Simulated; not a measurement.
## AlP: band edges against volume

How does the volume move the gap of AlP?

Method: DFT LDA, scalar-relativistic, plane waves, PAW.

The database entry behind the starting cell differs from later determinations by our own check (0.1 to 0.3 % short, probably kX units), so it need not match the best structure at ambient conditions.

## Step 1: The starting structure

It takes space group F-43m (No. 216, cubic). The conventional cell has a = 5.451 Å, b = 5.451 Å, c = 5.451 Å, α = 90.00°, β = 90.00°, γ = 90.00°. Nearest to Al lie 4 P at 2.36 Å. Nearest to P lie 4 Al at 2.36 Å. Farther neighbours are not listed.

As a file:

```cif
data_structure
_symmetry_space_group_name_H-M 'F-43m'
_symmetry_Int_Tables_number 216
_cell_length_a 5.4510
_cell_length_b 5.4510
_cell_length_c 5.4510
_cell_angle_alpha 90.000
_cell_angle_beta 90.000
_cell_angle_gamma 90.000
_cell_volume 161.97
loop_
_atom_site_label
_atom_site_type_symbol
_atom_site_symmetry_multiplicity
_atom_site_Wyckoff_symbol
_atom_site_fract_x
_atom_site_fract_y
_atom_site_fract_z
_atom_site_occupancy
Al1 Al 4 a 0.00000 0.00000 0.00000 1
P1 P 4 c 0.25000 0.25000 0.25000 1
```

## Step 2: Run at the given cell

The cell keeps its given size, so that the results do not carry the functional's error in volume. Symmetry or small forces leave the ions in place.

The input, input.yaml:

```yaml
crystal:
  lattice:
    - [0.0, 2.7255, 2.7255]
    - [2.7255, 0.0, 2.7255]
    - [2.7255, 2.7255, 0.0]
  atoms:
    - { symbol: Al, position: [0.0, 0.0, 0.0] }
    - { symbol: P, position: [0.75, 0.75, 0.75] }
kpoints:
  mp_grid: { grid: [8, 8, 8] }
hamiltonian:
  xc: lda
scf:
  occupations: { method: gaussian, width: 0.02 }
output:
  forces: true
  stress: true
  eigenvalues: true
  populations: true
```

On the command line:

```
> dft run input.yaml --threads 4 --pin off --max-ram 8192MiB --backend cpu --events-out ev --progress --plain --runs-dir out
```

Numbers of over 12 decimals in the logs are rounded to 6 here.

Output:

```text
Engine: dft, aarch64-unknown-linux-gnu
Pseudopotentials: kind: paw
Pseudopotential: Al, paw, valence charge 3, recommended cutoff 420 eV (normal), Al.paw
Pseudopotential: P, paw, valence charge 5, recommended cutoff 420 eV (normal), P.paw
Functional definition: SPW92
  exchange = slater_x
  correlation = pw_c
Crystal: 2 atoms, lattice volume = 40.492 Å³
Basis set: ecut = 420 eV, 749 PW (Γ)
Bands: 8, of which v1, the nominal top of the filled ones, is band 4 counted from 1 (3 counted from 0)
Symmetry: 24 space group operations
Space group: F-43m (ITA 216), of the structure as read, at distance tolerance 3.4e-5 Å
k-points: 29 of 512 (time reversal used)
Non-local potential: Al, projectors of the file, l = 0: 2, l = 1: 2, l = 2: 1
Non-local potential: P, projectors of the file, l = 0: 2, l = 1: 2, l = 2: 2
PAW form: soft (Blöchl's): semilocal exchange-correlation on the pseudo side does not see the compensation charge
PAW frozen core: Al, regenerated for the run's functional, and the local potential with it (the file was generated under x = pbe(κ = 0.804, μ = 0.219515), c = pbe(β = 0.066725))
PAW frozen core: P, regenerated for the run's functional, and the local potential with it (the file was generated under x = pbe(κ = 0.804, μ = 0.219515), c = pbe(β = 0.066725))
PAW one-centre angular grid: Al, 110 points (default); XC on 64 Gauss nodes
PAW one-centre angular grid: P, 110 points (default); XC on 64 Gauss nodes
Initial density: superposition of atomic densities (neutral atoms: chi_scale 0, normalization atom), corrected by the library's trained network
Initial wavefunctions: pseudopotential atomic-orbital guess
Functional: x = slater, c = lda
SCF iter   1: F=—  HF=-1240.042709 eV  |F-HF|=—  |Δ(HF+E_count)|=         —  Δρ=4.31e-3  dr2=7.57e-3  ethr=1.77e-3  ⟨swp⟩=6.5  Hψ=2261  notcnv=0
preconditioner: auto → none  [insulator: Δε(μ)=1.400 eV  Ē_g=9.889 eV  σ=0.020 eV  W_gap=1.00  n_scr=8 (ndim 8)  ℏωp=16.5 eV  f_vac=0.000  D(μ)=0.00/eV (n_scr^D=0)  ε∞_Penn≈3.8]
SCF iter   2: F=—  HF=-1240.040561 eV  |F-HF|=—  |Δ(HF+E_count)|=   2.15e-3  Δρ=1.93e-3  dr2=9.15e-4  ethr=9.47e-5  ⟨swp⟩=2.6  Hψ=638  notcnv=0
SCF iter   3: F=—  HF=-1240.040376 eV  |F-HF|=—  |Δ(HF+E_count)|=   1.85e-4  Δρ=4.89e-4  dr2=8.32e-5  ethr=1.14e-5  ⟨swp⟩=1.9  Hψ=296  notcnv=0
SCF iter   4: F=—  HF=-1240.040365 eV  |F-HF|=—  |Δ(HF+E_count)|=   1.15e-5  Δρ=3.25e-5  dr2=3.54e-7  ethr=1.04e-6  ⟨swp⟩=2.1  Hψ=320  notcnv=0
iter 5 did not close the SCF: its close was put off for the readings that it lacked (scf_convergence_deferred on its scf_iter line)
SCF iter   5: F=-1240.040365 eV  HF=-1240.040365 eV  |F-HF|=7.48e-9  |Δ(HF+E_count)|=   5.73e-8  Δρ=6.44e-6  dr2=1.51e-8  ethr=4.43e-9  ⟨swp⟩=2.3  Hψ=363  notcnv=0
SCF iter   6: F=-1240.040365 eV  HF=-1240.040365 eV  |F-HF|=7.46e-11  |Δ(HF+E_count)|=   3.63e-9  Δρ=5.28e-7  dr2=1.85e-10  ethr=1.89e-10  ⟨swp⟩=3.6  Hψ=1301  notcnv=0
SCF 1 converged in 6 iterations: F = -1240.040365 eV  dr2 = 1.85e-10
  greatest PAW one-centre occupation: 0.777 electrons in one spin orbital (limit 2), on the P atom at site 1 (counted from 0), in its partial waves of l = 0
SCF converged after 6 iterations
Free energy (F): -1240.040365 eV
Harris-Foulkes:  -1240.040365 eV  (|F-HF|=7.46e-11)
Internal energy: -1240.040365 eV  (E = F + TS)
E sigma→0 (E₀):  -1240.040365 eV
Fermi energy:    5.632187 eV
--- Per-component energies (eV) ---
  E_band       = 3.529595
  E_kinetic    = 94.216939
  E_local      = -83.752349  (includes V_loc(G=0)·N_el)
  E_nonlocal   = 46.651117
  E_hartree    = 24.694113
  E_xc         = -100.786917
  E_vxc        = -90.507213  (∫ρ·V_xc dr)
  E_paw        = -983.562420  (= ΣΔE_a)
  E_vpaw       = -12.467196  (= ΣTr[D̂ρ^β])
  E_aug_tail   = -0.000001  (compensation charges beyond the density's cutoff)
  E_ewald      = -237.673915
  E_core_change = 0.173068  (= ΣΔE_core)
  E_smearing   = -0.000000  (= −TS)
  E_closure    = -0.000000  (closes the sum)
  Σ components = -1240.040365   (vs F -1240.040365, Δ=0.00e0)
--- Forces (eV/Å), atoms counted from 1 ---
  atom   1  Al    -0.00000000     0.00000000     0.00000000
  atom   2  P      0.00000000    -0.00000000    -0.00000000
  max |Σ_I F_I| component: 7.40e-17 eV/Å
--- Stress (GPa, compression-positive) ---
       -0.830753      -0.000000      -0.000000
        0.000000      -0.830753       0.000000
       -0.000000       0.000000      -0.830753
  P = ⅓ Tr σ = -0.8308 GPa (-8.308 kbar)
--- Band table (eV; the first three rows and the last of 29) ---
  k-point 0: bands = ["-6.6233", "4.9135", "4.9135", "4.9135", "8.0616", "9.3956", "9.3956", "9.3956"]
  k-point 1: bands = ["-6.4492", "3.6645", "4.7633", "4.7633", "8.4977", "9.6796", "9.6796", "9.9022"]
  k-point 2: bands = ["-5.9585", "1.6955", "4.4666", "4.4666", "8.1132", "9.9826", "9.9826", "11.7205"]
  k-point 28: bands = ["-4.1923", "-0.0563", "1.6863", "2.0492", "9.1313", "10.7762", "10.9241", "11.1825"]
--- Löwdin populations: 2 sites ---
  site symbol       q [e]
     0     Al      2.6259
     1      P      5.3160
  spilling = 0.007269 (of n_electrons = 8.000000)
```

It took 0.46 s on 4 threads of Arm Neoverse V2, shared host; peak memory 0.29 GiB; 1.4 s of CPU time.

Reading the cycles: dr2 is the Hartree energy of the density residual (eV), the measure of convergence; HF is the Harris–Foulkes estimate of the energy, which meets the free energy F at convergence.

Numbers from this step:

```
free energy                         : -1240.0404 eV
pressure                            : -0.8308 GPa
energy per atom                     : -620.0202 eV
volume per atom                     : 20.25 Å³
VBM k                               : 0, 0, 0
CBM k                               : 0, -0.5, -0.5
gap on the ground-state mesh        : 1.437 eV
direct gap on the ground-state mesh : 3.148 eV
```

At this level the gap is 1.44 eV on the k-mesh of the self-consistent run, which can miss the band edges.

## Step 3: Another volume, V/V0 1.06

The next volume of the series.

The cell differs from the one that the last finished run ended in (a 3.854 → 3.930 Å, b 3.854 → 3.930 Å, c 3.854 → 3.930 Å).

input.yaml, the sections that differ from step 2:

```yaml
crystal:
  lattice:
    - [0.0, 2.7789547475, 2.7789547475]
    - [2.7789547475, 0.0, 2.7789547475]
    - [2.7789547475, 2.7789547475, 0.0]
  atoms:
    - { symbol: Al, position: [0.0, 0.0, 0.0] }
    - { symbol: P, position: [0.75, 0.75, 0.75] }
output:
  forces: true
  stress: true
  eigenvalues: true
# kpoints, hamiltonian, scf: as in step 2
```

Output:

```text
[...]
Crystal: 2 atoms, lattice volume = 42.921 Å³
Basis set: ecut = 420 eV, 869 PW (Γ)
Bands: 8, of which v1, the nominal top of the filled ones, is band 4 counted from 1 (3 counted from 0)
Symmetry: 24 space group operations
[...]
k-points: 29 of 512 (time reversal used)
[...]
SCF iter   1: F=—  HF=-1239.994987 eV  |F-HF|=—  |Δ(HF+E_count)|=         —  Δρ=4.45e-3  dr2=9.47e-3  ethr=1.77e-3  ⟨swp⟩=6.4  Hψ=2259  notcnv=0
[...]
SCF iter   6: F=-1239.992145 eV  HF=-1239.992145 eV  |F-HF|=5.01e-10  |Δ(HF+E_count)|=   3.53e-9  Δρ=2.69e-6  dr2=1.80e-9  ethr=1.94e-10  ⟨swp⟩=4.0  Hψ=1287  notcnv=0
SCF 1 converged in 6 iterations: F = -1239.992145 eV  dr2 = 1.80e-9
[...]
SCF converged after 6 iterations
Free energy (F): -1239.992145 eV
[...]
Internal energy: -1239.992145 eV  (E = F + TS)
E sigma→0 (E₀):  -1239.992145 eV
Fermi energy:    5.137212 eV
[...]
--- Stress (GPa, compression-positive) ---
       -5.296001       0.000000      -0.000000
        0.000000      -5.296001       0.000000
       -0.000000       0.000000      -5.296001
  P = ⅓ Tr σ = -5.2960 GPa (-52.960 kbar)
--- Band table (eV; the first three rows and the last of 29) ---
[...]
```

Wall time 0.38 s (4 threads); peak memory 0.28 GiB; 1.1 s of CPU time.

Numbers from this step:

- free energy: -1239.9921 eV
- pressure: -5.296 GPa
- energy per atom: -619.9961 eV
- volume per atom: 21.46 Å³
- gap on the ground-state mesh: 1.542 eV
- direct gap on the ground-state mesh: 2.658 eV

For the gap on the ground-state mesh, step 2 gave 1.44 eV; this run, with V/V0 1.06, gives 1.54 eV.

## Step 4: Bands over the whole zone, band mesh 14×14×14, V/V0 1.06

Transport needs the bands over the whole zone. They are solved at fixed density on 14×14×14 points, with empty bands.

input.yaml, the sections that differ from step 3:

```yaml
kpoints:
  mp_grid: { grid: [8, 8, 8] }
  band_path:
    path:
      - [[0.0, 0.0, 0.0], [-0.5, -0.5, 0.0], [-0.375, -0.375, 0.25]]
      - [[-0.375, 0.0, 0.375], [0.0, 0.0, 0.0], [0.0, 0.0, 0.5], [-0.5, -0.25, 0.25], [-0.5, -0.5, 0.0]]
    npoints: 8
scf:
  occupations: { method: gaussian, width: 0.01 }
  n_extra_bands: 8
output:
  eigenvalues: true
  boltztrap: { nscf_kmesh: [14, 14, 14] }
checkpoint:
  read: start.run
  write: ck
  compress: false
  write_wavefunctions: false
  write_every: 100000
# crystal, hamiltonian: as in step 3
```

Output:

```text
[...]
Crystal: 2 atoms, lattice volume = 42.921 Å³
Basis set: ecut = 420 eV, 869 PW (Γ)
Bands: 12, of which v1, the nominal top of the filled ones, is band 4 counted from 1 (3 counted from 0)
Symmetry: 24 space group operations
[...]
k-points: 29 of 512 (time reversal used)
[...]
Stability of the state it starts from, as read at its close in the unpolarized treatment: not read negative (Ritz values of 1 − χ₀K, real part plus size of imaginary part, from 1.0 to 1.5, by its mixing steps under the symmetry group of the SCF that read it)
[...]
iter 1 solved again at ethr=3.12e-7 eV; its pass at ethr=3.10e-3 eV (dr2=2.49e-5 eV) is discarded
SCF iter   1: F=—  HF=-1239.992145 eV  |F-HF|=—  |Δ(HF+E_count)|=         —  Δρ=2.32e-6  dr2=1.38e-9  ethr=3.12e-7  ⟨swp⟩=3.2  Hψ=4029  notcnv=0
eigensolver tolerance schedule: the retry pair's looser diagonalisation over-reported the residual by 18069.70 of it (diagonalisation noise at an unbounded share of the residual, at the tolerance the schedule requests for it); recorded, not acted on — ethr = c·dr2/N_el stays at c = 1.0e-1
[...]
SCF iter   2: F=-1239.992145 eV  HF=-1239.992145 eV  |F-HF|=6.37e-11  |Δ(HF+E_count)|=   2.38e-8  Δρ=1.42e-6  dr2=4.10e-10  ethr=1.73e-11  ⟨swp⟩=5.4  Hψ=1300  notcnv=0
SCF 1 converged in 2 iterations: F = -1239.992145 eV  dr2 = 4.10e-10
[...]
NSCF: frozen V_eff on 50 k-points
[...]
SCF converged after 2 iterations
Free energy (F): -1239.992145 eV
[...]
Internal energy: -1239.992145 eV  (E = F + TS)
E sigma→0 (E₀):  -1239.992145 eV
Fermi energy:    5.137215 eV
[...]
--- Band table (eV; the first three rows and the last of 29) ---
  k-point 0: bands = [-6.8459, 4.3661, 4.3661, 4.3661, 7.0243, 8.7665, 8.7665, 8.7665, ... 4 higher]
  k-point 1: bands = [-6.6832, 3.1299, 4.2242, 4.2242, 7.5911, 9.0355, 9.0355, 9.1386, ... 4 higher]
  k-point 2: bands = [-6.2270, 1.2466, 3.9413, 3.9413, 7.3243, 9.3470, 9.3470, 10.8069, ... 4 higher]
  k-point 28: bands = [-4.6232, -0.4595, 1.3510, 1.6885, 8.5703, 9.9381, 10.3394, 10.4310, ... 4 higher]
```

The job ended after 1.3 s (4 threads; peak memory 0.27 GiB; 4.4 s of CPU time).

Electronic bands along the path, in eV, zero at the Fermi level of the run; v1 is the highest filled band, c1 the lowest empty one:

```csv
point,v3,v2,v1,c1,c2,c3,c4
Γ,-0.77,-0.77,-0.77,1.89,3.63,3.63,3.63
halfway,-3.67,-2.00,-2.00,1.96,3.10,6.01,6.01
X,-5.95,-2.78,-2.78,0.77,1.57,9.66,9.66
halfway,-5.87,-3.32,-2.69,1.12,2.28,8.74,8.96
U,-5.69,-4.03,-2.42,1.57,4.13,7.36,7.54
jump to K,-5.69,-4.03,-2.42,1.57,4.13,7.36,7.54
halfway,-4.16,-2.63,-1.18,3.20,4.22,4.53,5.10
Γ,-0.77,-0.77,-0.77,1.89,3.63,3.63,3.63
halfway,-3.89,-1.20,-1.20,2.19,4.21,4.21,5.67
L,-6.12,-1.51,-1.51,1.69,3.94,3.94,7.14
halfway,-5.79,-3.28,-2.19,2.99,3.56,5.83,6.62
W,-5.60,-3.79,-3.45,3.43,4.80,5.20,5.29
halfway,-5.80,-3.30,-3.15,1.80,2.65,7.49,7.83
X,-5.95,-2.78,-2.78,0.77,1.57,9.66,9.66
```

The electronic bands as a text plot (rows in eV, shown from -6.1 to 3.6 only):

```
    3.4 |++  +           +         +++++             ++ +++
    3.0 |  ++ ++              +++++                   ++   +
    2.6 |    +  ++      +   ++     ++    ++          +      ++
    2.2 | +            +             +  +  ++       +         +
    1.8 |+    ++  +++ +    +          ++     +++++++         + ++
    1.4 |       ++   +  +++                                   +
    1.0 |         +++ ++                                       ++
    0.6 |            +
    0.2 |
   -0.2 |
   -0.6 |*                           ****
   -1.0 | ***                   ******  *****
   -1.4 |    *                **   ***       *******
   -1.9 |  ** **            **   **      **       ****
   -2.3 |       **        **       **               * *
   -2.7 |    *    ********      *                    * *        *
   -3.1 |             *                    *            **   ***
   -3.5 |     **       **     ** **                   **  ****
   -3.9 |                ** **              *           ****
   -4.3 |       **         *    *
   -4.7 |                     **             **
   -5.1 |         *
   -5.5 |                 ****                 *       ******
   -5.9 |          *******                      *******      ****
         Γ           X  U|K            Γ         L        W     X
```

On this path the gap is indirect, 1.54 eV, with the valence top at Γ and the conduction bottom at X. The least direct gap is 2.66 eV.

## Step 5: Curvature at the band edges, V/V0 1.06

Central differences along 13 directions give the curvature at each extremum. Two step lengths are used, which the caption names.

input.yaml, the sections that differ from step 4:

```yaml
kpoints:
  mp_grid: { grid: [8, 8, 8] }
output:
  eigenvalues: true
  eigenstates:
    kpoints:
      - [0.0, -0.5, -0.5]
      - [0.0, -0.496461725, -0.496461725]
      - [0.003538275, -0.5, -0.496461725]
      - [0.003538275, -0.496461725, -0.5]
      - [0.002501938, -0.497498062, -0.494996123]
      - [-0.002501938, -0.497498062, -0.5]
      - [0.002501938, -0.494996123, -0.497498062]
      - [-0.002501938, -0.5, -0.497498062]
      [... 151 more points cut here ...]
# crystal, hamiltonian, scf, checkpoint: as in step 4
```

Output:

```text
[...]
Crystal: 2 atoms, lattice volume = 42.921 Å³
Basis set: ecut = 420 eV, 869 PW (Γ)
Bands: 12, of which v1, the nominal top of the filled ones, is band 4 counted from 1 (3 counted from 0)
Symmetry: 24 space group operations
[...]
k-points: 29 of 512 (time reversal used)
[...]
SCF iter   2: F=-1239.992145 eV  HF=-1239.992145 eV  |F-HF|=6.37e-11  |Δ(HF+E_count)|=   2.38e-8  Δρ=1.42e-6  dr2=4.10e-10  ethr=1.73e-11  ⟨swp⟩=5.4  Hψ=1300  notcnv=0
SCF 1 converged in 2 iterations: F = -1239.992145 eV  dr2 = 4.10e-10
[...]
SCF converged after 2 iterations
Free energy (F): -1239.992145 eV
[...]
Internal energy: -1239.992145 eV  (E = F + TS)
E sigma→0 (E₀):  -1239.992145 eV
Fermi energy:    5.137215 eV
[...]
--- Band table (eV; the first three rows and the last of 29) ---
  k-point 0: bands = [-6.8459, 4.3661, 4.3661, 4.3661, 7.0243, 8.7665, 8.7665, 8.7665, ... 4 higher]
  k-point 1: bands = [-6.6832, 3.1299, 4.2242, 4.2242, 7.5911, 9.0355, 9.0355, 9.1386, ... 4 higher]
  k-point 2: bands = [-6.2270, 1.2466, 3.9413, 3.9413, 7.3243, 9.3470, 9.3470, 10.8069, ... 4 higher]
  k-point 28: bands = [-4.6232, -0.4595, 1.3510, 1.6885, 8.5703, 9.9381, 10.3394, 10.4310, ... 4 higher]
```

Wall time 1.4 s (4 threads); peak memory 0.28 GiB.

Numbers from this step:

```yaml
gap: 1.542 eV
least_direct_gap_at_the_extrema: 2.658 eV
```

Principal masses from central differences at 0.008 and 0.03 1/Å; none where several bands meet, where no mass tensor could be fitted or where the gap at the point is too small for a parabola. Band extrema:

```csv
band,point,k1,k2,k3,valleys in the zone,degeneracy,E - E_VBM (eV),direct gap there (eV),m1 (m_e),m2 (m_e),m3 (m_e),DOS mass of one valley (m_e),conductivity mass (m_e),non-parabolicity (1/eV)
conduction,X,0,-0.5,-0.5,3,1,1.542,3.549,0.251,0.251,0.831,0.374,0.327,-
conduction,L,0,0,-0.5,4,1,2.461,3.196,0.171,0.171,1.67,0.366,0.244,-
valence,Γ,0,0,0,1,3,0,2.658,-,-,-,-,-,-
```

Cartesian directions of the cell. Directional masses, by row:

```csv
band,point,branch from the edge,offset from the edge (eV),m along 100 (m_e),m along 010 (m_e),m along 001 (m_e),m along 110 (m_e),m along 101 (m_e),m along 011 (m_e),m along 111 (m_e)
conduction,X,1,0,0.829,0.251,0.251,0.385,0.385,0.251,0.327
conduction,L,1,0,0.244,0.244,0.244,0.427,0.171,0.171,0.19
valence,Γ,1,0,0.561,0.561,0.561,6.26,6.26,6.26,1.43
valence,Γ,2,0,0.561,0.561,0.561,0.561,0.561,0.561,1.43
valence,Γ,3,0,0.173,0.173,0.173,0.135,0.135,0.135,0.126
```

The band alignment (eV, zero at the valence-band maximum):

```csv
,energy (eV)
conduction X,1.54
conduction L,2.46
valence Γ,0.00
valence Γ,0.00
valence Γ,0.00
```

At V/V0 = 1.06 the gap is 1.54 eV, from Γ to X.

## Step 6: Another volume, V/V0 1.03

The next volume of the series.

The cell differs from the one that the last finished run ended in (a 3.930 → 3.893 Å, b 3.930 → 3.893 Å, c 3.930 → 3.893 Å).

The input, input.yaml:

```yaml
crystal:
  lattice:
    - [0.0, 2.7524869036, 2.7524869036]
    - [2.7524869036, 0.0, 2.7524869036]
    - [2.7524869036, 2.7524869036, 0.0]
  atoms:
    - { symbol: Al, position: [0.0, 0.0, 0.0] }
    - { symbol: P, position: [0.75, 0.75, 0.75] }
kpoints:
  mp_grid: { grid: [8, 8, 8] }
hamiltonian:
  xc: lda
scf:
  occupations: { method: gaussian, width: 0.02 }
output:
  forces: true
  stress: true
  eigenvalues: true
```

Output:

```text
[...]
Crystal: 2 atoms, lattice volume = 41.707 Å³
Basis set: ecut = 420 eV, 869 PW (Γ)
Bands: 8, of which v1, the nominal top of the filled ones, is band 4 counted from 1 (3 counted from 0)
Symmetry: 24 space group operations
[...]
k-points: 29 of 512 (time reversal used)
[...]
Free energy (F): -1240.024699 eV
[...]
Internal energy: -1240.024699 eV  (E = F + TS)
E sigma→0 (E₀):  -1240.024699 eV
Fermi energy:    5.378078 eV
[...]
--- Stress (GPa, compression-positive) ---
       -3.237858       0.000000      -0.000000
        0.000000      -3.237858       0.000000
       -0.000000       0.000000      -3.237858
  P = ⅓ Tr σ = -3.2379 GPa (-32.379 kbar)
--- Band table (eV; the first three rows and the last of 29) ---
[...]
[key lines of the parts left out:]
SCF converged after 6 iterations
```

Elapsed: 0.39 s, on 4 threads; peak memory 0.28 GiB.

The run ends at a pressure of -3.24 GPa.

[end of part 1 of 3]

[Launcher and loader lines and one remark on files are left out of these logs.]

[Logs are printed without paths, hosts, clocks, repeated set-up lines and the standing remarks that a program may print on its own settings, such as how far it seeks lower states.]

[Hosts, paths, dates, database ids (printed as entryN), source tags and the programs' standing remarks are cut or masked in the printed files.]
